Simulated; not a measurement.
# AlNi (Pm-3m): optical mode 1 T1u, moving along [110] against strain, fitted and tested on a withheld row

The database entry behind the starting cell differs from later determinations by our own check (about 0.2 % short), so it need not match the best structure at ambient conditions.

System: AlNi (Pm-3m), 1 Al and 1 Ni in the cell. From the study “AlNi (Pm-3m): modes against uniaxial strain along [110]”.

Method: DFT PBEsol, scalar-relativistic, plane waves, PAW; PAW set soft_1. Settings shared by all rows: cutoff 420 eV. These are harmonic frequencies at zero temperature: anharmonic shifts, linewidths and thermal expansion are left out. The runs are without spin polarisation, although the cell has an odd electron count. The PAW files were made for PBE; the program adapts parts of them to the functional of the run, but their partial waves stay those of PBE, an approximation that was not tested in this session. Only the zone centre was solved, so an instability at another wavevector cannot show here.

Optical modes are counted from below at rest and tracked from member to member by their patterns, and modes that stay within 0.3 cm⁻¹ of each other stand once; labels, where given, are those at rest; the edges not held and the atoms are relaxed in each cell; all runs use 16×16×16 k points and Methfessel-Paxton smearing of 0.2 eV.

Computed values, one withheld:

```
strain (%)  optical mode 1 T1u, moving along [110] (cm⁻¹)
        -4                                         327.27
        -3                                              ?
        -2                                         317.19
        -1                                         310.32
         0                                         302.10
         1                                         293.07
         2                                         283.67
         3                                         274.21
         4                                         264.64
```

Q: What optical mode 1 T1u, moving along [110] should the row at strain = -3 % hold? Fit a suitable law to the other rows.

**Law.** A mode that keeps its pattern shifts smoothly with strain, linearly at first; a cubic holds the slope and its change. In symbols, ω = c0 + c1 x + c2 x² + c3 x³, x in %, with optical mode 1 T1u, moving along [110] in cm⁻¹.

**Fit.** Least squares on 8 rows gives c0 = 302.046, c1 = -8.5837, c2 = -0.38089 and c3 = 0.047423.

```
strain (%)  computed      fit  computed − fit
        -4    327.27  327.251           0.019
        -2    317.19  317.310          -0.120
        -1    310.32  310.201           0.119
         0    302.10  302.046           0.054
         1    293.07  293.129          -0.059
         2    283.67  283.734          -0.064
         3    274.21  274.147           0.063
         4    264.64  264.652          -0.012
```

At zero strain the mode shifts by -8.58 cm⁻¹, or -2.84 %, for each percent of strain.

**Prediction.** At strain = -3 % the law predicts 323.089 cm⁻¹. The computed value is 322.77 cm⁻¹, 0.319 below the prediction (0.1 % of it). The row lies between fitted rows, so this is an interpolation. The miss is 4.3 times the rms residual of the fit, 0.074.

Measured cost of this study's runs, whether or not they are used above (PBEsol, AlNi, 2 atoms, cutoff 420 eV), all on 4 threads of Intel Xeon Platinum 8488C (Sapphire Rapids), shared host:

| run | k-mesh | runs | wall time |
| --- | --- | --- | --- |
| cell relaxation | 14×14×14 | 1 | 3.1 s |
| cell relaxation | 16×16×16 | 9 | 2.6 to 14 s each |
| DFPT phonons | 16×16×16 | 9 | 9.4 to 37 s each |

[Logs are printed without paths, hosts, clocks, repeated set-up lines and the standing remarks that a program may print on its own settings, such as how far it seeks lower states.]

[Hosts, paths, dates, database ids (printed as entryN), source tags and the programs' standing remarks are cut or masked in the printed files.]
